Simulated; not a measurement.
# O_i (8-fold void) (0) in a 81-atom cell of Li2O (Fm-3m), part 2 of 2

How does the lattice of Li2O (Fm-3m) respond to O_i (8-fold void) at charge 0, and which states lie at the filling edge? The model is a cell of 81 host atoms with 1 O put in.

Plane-wave PAW DFT, PBEsol; relaxation and single points of a defect supercell.

So far: The structure; Geometry, PBEsol.

### 2. Geometry, PBEsol (continued)

Level of this step: plane-wave PAW DFT, PBEsol; relaxation of all atoms of a defect supercell; PAW set soft_1.

Relaxation path:

```csv
step,energy less that of the first step (eV),largest force component (eV/Å)
1,0.0000,2.4233
2,-1.0492,1.2843
3,-1.5625,0.0773
4,-1.5679,0.0246
5,-1.5685,0.0176
```

The atoms that moved most (Å, from the sites as typed, ahead of the random displacement, the mean shift of all atoms taken out):

```csv
atom,dx,dy,dz,length
O3,0.166,-0.011,-0.010,0.167
O54,-0.165,0.010,0.010,0.166
O21,0.010,0.009,-0.161,0.162
O36,-0.010,-0.010,0.161,0.161
O9,0.010,-0.155,0.011,0.156
O48,-0.010,0.154,-0.011,0.155
Li26,0.034,0.036,0.035,0.061
Li25,-0.031,-0.037,-0.033,0.059
```

The largest force component ends at 0.0176 eV/Å, within the tolerance of 0.02 eV/Å. The energy fell by 1.57 eV, counted from the randomly displaced start.

Neighbours of O82 at the end:

```csv
atom,distance (Å)
Li26,1.922
Li25,1.923
Li20,1.961
Li16,1.961
Li79,1.962
Li8,1.962
Li53,1.962
Li22,1.962
```

### 3. Single point on the relaxed structure

Defect states can disperse in a cell of this size, so the energy is taken again at a 2×2×2 shifted mesh, on the relaxed structure. This run also reports how far each state near the gap is spread.

The sampling is now a 2×2×2 shifted mesh.

Input file q0.point/input.yaml:

```yaml
crystal:
  checkpoint: "../q0.relax_smeared.run"
  host: checkpoint
basis:
  ecutwfc: 420
  xc_grid: 2
hamiltonian:
  xc: pbesol
  pseudopotentials: { kind: paw, paw: { folder: soft_1 }, xc_functional: pbe }
kpoints:
  mp_grid: { grid: [2, 2, 2], shift: [0.5, 0.5, 0.5] }
scf:
  occupations: { method: fermi_dirac, width: 0.01 }
  max_iter: 60
output:
  forces: true
  eigenvalues: true
  charged_corrections:
    epsilon: 2.94
    static_epsilon: 7.44
    defect_position: [0.166667, 0.833333, 0.833333]
  eigenstates: { localisation: true }
  populations: true
  band_densities: [{ bands: [v1, v1] }, { bands: [c1, c1] }]
  write_density: true
  write_potential: true
  volumetric_format: npy
checkpoint:
  read: "../q0.relax_smeared.run"
  write: "../q0.point.run"
  compress: false
  write_wavefunctions: false
  write_every: 100000
```

The run is started by

```bash
$ dft run input.yaml --threads 4 --pin off --max-ram 7536MiB --backend cpu --events-out ev --progress --plain --runs-dir out
```

Numbers of over 12 decimals in the logs are rounded to 6 here.

Log:

```text
[...]
crystal.checkpoint: the structure is that of <dir>, a `relax` run, at its step 5: its result, under pbesol at a charge of 0 e; 82 atoms read, 0 with a starting moment; crystal.structure_sha256 for this input is
[...]
Crystal: 82 atoms, lattice volume = 647.690 Å³
Basis set: ecut = 420 eV, 12627 PW (Γ), exchange–correlation on 144×144×144 points (8 copies of the dense FFT grid, shifted against one another)
Bands: 247, of which v1, the nominal top of the filled ones, is band 165 counted from 1 (164 counted from 0)
Symmetry: 1 space group operations
[...]
k-points: 4 of 8 (time reversal used)
[...]
Stability of the state it starts from, as read at its close in the unpolarized treatment: not read negative (Ritz values of 1 − χ₀K, real part plus size of imaginary part, from 1.1 to 1.3, by its mixing steps under no symmetry)
[...]
iter 1 solved again at ethr=1.04e-4 eV; its pass at ethr=3.10e-3 eV (dr2=3.43e-1 eV) is discarded
[...]
SCF iter  17: F=-26742.403641 eV  HF=-26742.403641 eV  |F-HF|=4.33e-8  |Δ(HF+E_count)|=   4.27e-8  Δρ=2.23e-6  dr2=5.58e-8  ethr=3.03e-11  ⟨swp⟩=20.8  Hψ=8000  notcnv=0
SCF 1 converged in 17 iterations: F = -26742.403641 eV  dr2 = 5.58e-8
[...]
SCF converged after 17 iterations
Free energy (F): -26742.403641 eV
[...]
Internal energy: -26742.379554 eV  (E = F + TS)
E sigma→0 (E₀):  -26742.391598 eV
Entropy (-TS):   -0.024087 eV (-0.294 meV/atom)
Fermi energy:    3.574656 eV
[...]
--- Forces (eV/Å), atoms counted from 1 ---
  atom   1  Li     0.00755552     0.00682730     0.00536158
  atom   2  Li     0.00731565    -0.01374614    -0.00927475
  [... 5 atoms left out ...]
  atom   8  Li    -0.02849616    -0.00559537    -0.02703697
  atom   9  O     -0.02279756    -0.02448995    -0.02481120
  [... 6 atoms left out ...]
  atom  16  Li     0.03083121     0.01094382     0.02777501
  [... 3 atoms left out ...]
  atom  20  Li    -0.02927913    -0.03066286    -0.00679178
  [... 1 atom left out ...]
  atom  22  Li     0.03154931     0.02886008     0.00780426
  [... 2 atoms left out ...]
  atom  25  Li     0.04131157     0.04578283     0.04122875
  atom  26  Li    -0.04932638    -0.04990925    -0.04989088
  [... 26 atoms left out ...]
  atom  53  Li    -0.00369362    -0.03065816    -0.03072582
  [... 25 atoms left out ...]
  atom  79  Li     0.00704155     0.02386128     0.02686852
  [... 2 atoms left out ...]
  atom  82  O      0.00113670    -0.00265777     0.00296691
  max |Σ_I F_I| component: 1.99e-6 eV/Å
--- Band table (eV) ---
[...]
[... further k-points left out ...]
--- Löwdin populations: 82 sites ---
  site symbol       q [e]
     0     Li      2.2820
     1     Li      2.2804
  [... 5 atoms left out ...]
     7     Li      2.2745
     8      O      7.1785
  [... 6 atoms left out ...]
    15     Li      2.2745
  [... 3 atoms left out ...]
    19     Li      2.2745
  [... 1 atom left out ...]
    21     Li      2.2745
  [... 2 atoms left out ...]
    24     Li      2.2750
    25     Li      2.2750
  [... 26 atoms left out ...]
    52     Li      2.2745
  [... 25 atoms left out ...]
    78     Li      2.2745
  [... 2 atoms left out ...]
    81      O      6.8845
  spilling = 0.012938 (of n_electrons = 330.000000)
--- Band densities, each state counted as filled ---
  window                                       electrons  max residual (eV)  cut levels
  bands: [v1, v1]                               2.000000             4.7e-9           1
  bands: [c1, c1]                               2.000000             4.8e-9           1
```

It took 65 s on 4 threads of Arm Neoverse V2, shared host; peak memory 3.1 GiB; 4.1 min of CPU time.

Under PBEsol at a 2×2×2 shifted mesh the largest force component on this structure is 0.05 eV/Å.

States next to the filling edge at the first k-point, on the run's own zero (eigenstates.tsv). The participation number counts the atoms that a state is spread over, of 82; bands count from 0.

```csv
spin,band,energy (eV),occupation,participation,largest share on,share
both,160,2.773,2.00,33.2,O42,0.05
both,161,2.967,2.00,32.0,O45,0.05
both,162,2.967,2.00,32.0,O6,0.05
both,163,3.468,2.00,6.0,O82,0.36
both,164,3.560,1.62,6.0,O82,0.34
both,165,3.561,1.59,5.9,O82,0.34
both,166,8.588,0.00,72.6,Li67,0.02
both,167,8.684,0.00,76.0,Li16,0.02
both,168,8.687,0.00,76.0,Li53,0.02
both,169,8.820,0.00,74.8,Li67,0.02
both,170,9.205,0.00,77.9,Li8,0.02
```

Valence electrons by atom (Löwdin), nearest atoms first, with the excess over far atoms of the same element, which can also hold differences between inequivalent host sites (the log counts sites from 0):

```csv
atom,distance from the centre (Å),electrons,excess
O82,0.00,6.885,-0.384
Li26,1.92,2.275,-0.007
Li25,1.93,2.275,-0.007
Li22,1.96,2.275,-0.008
Li53,1.96,2.275,-0.008
Li16,1.96,2.275,-0.008
Li8,1.96,2.274,-0.008
Li79,1.96,2.275,-0.008
```

Valence density in the ac plane at fractional y = 0.833, through the centre, with atoms of O within 0.45 Å of it. It is the smooth field of the valence electrons, not physical close to the nuclei.

Ten steps, logarithmic in the rise over the least value, from '_' (0.0 e/Å³) to '@' (7.3 e/Å³), each cell a mean:
```
..::::::::....::................::................::..
::--==++==--::::::..__________..::::..__________..::::
..--**%%%%**==::....____________......____________....
..::++%%@@@@**--..________________....________________
....--**@@@@##==::..______________......______________
..::::--++##**==::..::..__________....::..____________
..::::::::------::..::::..________....::::..________..
............::::........................::............
....______....::....______......::................::..
..__________..::::..__________..::::..__________..::::
..____________......____________......____________....
..______________....______________....______________..
....____________......____________......____________..
..::..__________....::..__________....::..__________..
..::::..________....::::..________....::::..________..
....::................::................::............
..............::................::................::..
..__________..::::..__________..::::..__________..::::
..____________......____________......____________....
..______________....______________....______________..
....____________......____________......______________
..::..__________....::..__________....::..____________
..::::..________....::::..________....::::..__________
..........__..........................................
```
Columns run along a (9.7 Å), rows up along c (9.7 Å). Atoms in or near the plane, at fractional coordinates: O at (0.17, 0.83).

Electrostatic potential energy in the ac plane at fractional y = 0.833, through the centre, with atoms of O within 0.45 Å of it. With pseudopotentials it is smooth inside the atoms' cores, unlike the true potential.

Ten even steps from '_' (-4.6 eV) to '@' (7.3 eV), each cell a mean:
```
##%%%%%%%%##--..++##%%%%%%%%##==..==##%%%%%%%%##==..==
**%%##==**%%++..::**%%@@@@@@%%**..::**%%@@@@@@%%**....
**%%::____..##**++**%%@@@@@@@@%%**++**%%@@@@@@@@%%**++
##%%==______::%%####%%@@@@@@@@@@%%####%%@@@@@@@@@@%%##
**####::______##%%****%%@@@@@@@@@@######%%@@@@@@@@%%##
==::++##==..::####==--++%%@@@@@@@@##++--++%%@@@@@@@@##
++....++%%%%%%%%%%++__::**%%%%%%%%%%++..::**%%%%%%%%%%
##++==++####****####++==**######**####++==**####****##
##%%########==..==########%%##++::==##%%####%%##==::++
**%%@@@@%%%%++..::**%%%%@@@@%%**::::**%%@@@@@@%%++::::
##%%@@@@@@@@%%**++**%%@@@@@@@@%%**++**%%@@@@@@@@%%**++
##%%@@@@@@@@@@%%####%%@@@@@@@@@@%%####%%@@@@@@@@@@%%##
####%%@@@@@@@@@@%%####%%@@@@@@@@@@######%%@@@@@@@@@@##
++--++%%@@@@@@@@##++--**%%@@@@@@@@##++--++%%@@@@@@@@##
++..::**%%%%%%%%%%++..::**%%%%%%%%##++..::**%%%%%%%%%%
##++==**####****####++==**####****####++==**####****##
##%%####%%##==::==##%%####%%##==..==##%%####%%##==::==
**%%@@@@@@%%**::::**%%@@@@@@%%**..::**%%@@@@@@%%**::::
##%%@@@@@@@@%%**++**%%@@@@@@@@%%**++**%%@@@@@@@@%%##**
##%%@@@@@@@@@@%%####%%@@@@@@@@@@%%####%%@@@@@@@@@@%%%%
####%%@@@@@@@@@@%%####%%@@@@@@@@%%######%%@@@@@@@@@@%%
==--++%%@@@@@@@@##++--++%%@@@@@@@@##==--**%%@@@@@@%%##
++__..**%%%%%%%%%%++..::**%%%%%%%%##++..::**%%%%%%%%##
##++==**####****####++==**####****####++==**####****##
```
Columns run along a (9.7 Å; values clipped at the 3rd and 97th percentile), rows up along c (9.7 Å). Atoms in or near the plane, at fractional coordinates: O at (0.17, 0.83).

### 4. Results

```yaml
charge: 0
total_moment: none, the run has no spin polarisation
energy_over_the_lowest_state_of_this_charge_uncorrected: 0.43 eV
energy_gained_in_the_first_finished_relaxation_of_this_state_as_set_up: 1.57 eV, from the start as set up
largest_displacement_from_the_places_given_at_the_start: 0.17 Å
neighbours_of_o82: Li 1.92, Li 1.92, Li 1.96, Li 1.96, Li 1.96, Li 1.96, Li 1.96, Li 1.96 Å
states_at_the_filling_edge: filled in part
```

What this shows: At charge 0 the cell relaxes by 1.57 eV from its start (a figure that depends in part on that start) in its first finished relaxation; after the last one (PBEsol) atoms stand up to 0.17 Å from the places given at the start. place-levels (PBEsol) holds charge 0 at 2 μB (lowest) and 0 μB (0.43 eV over the lowest), and puts (+1/0) at 0.08 eV and (0/−1) at 1.27 eV above the valence top, with a gap of 4.88 eV. Another run of this charge, with another spin or start, lies 0.43 eV lower under PBEsol at a 2×2×2 shifted mesh, so this is not the ground state. The energy fell by 1.568 eV from the randomly displaced start; against the sites as typed, O3 ends farthest off, by 0.17 Å, once the mean shift is taken out. Under PBEsol at a 2×2×2 shifted mesh, some levels at the filling edge are filled in part, under a smearing of 0.01 eV. Fixed occupations did not converge here, and a width of 0.01 eV did. What this leaves open: PBEsol makes the gap too small and tends to spread out bound carriers.

[Logs are printed without paths, hosts, clocks, repeated set-up lines and the standing remarks that a program may print on its own settings, such as how far it seeks lower states.]

[Hosts, paths, dates, database ids (printed as entryN), source tags and the programs' standing remarks are cut or masked in the printed files.]

[A defect's name tells the site on which it was built; relaxed atoms can leave that site.]

[For some hosts the program warned that the k-mesh of the response run may be too coarse for force constants and the static dielectric constant; such warnings are not shown here.]
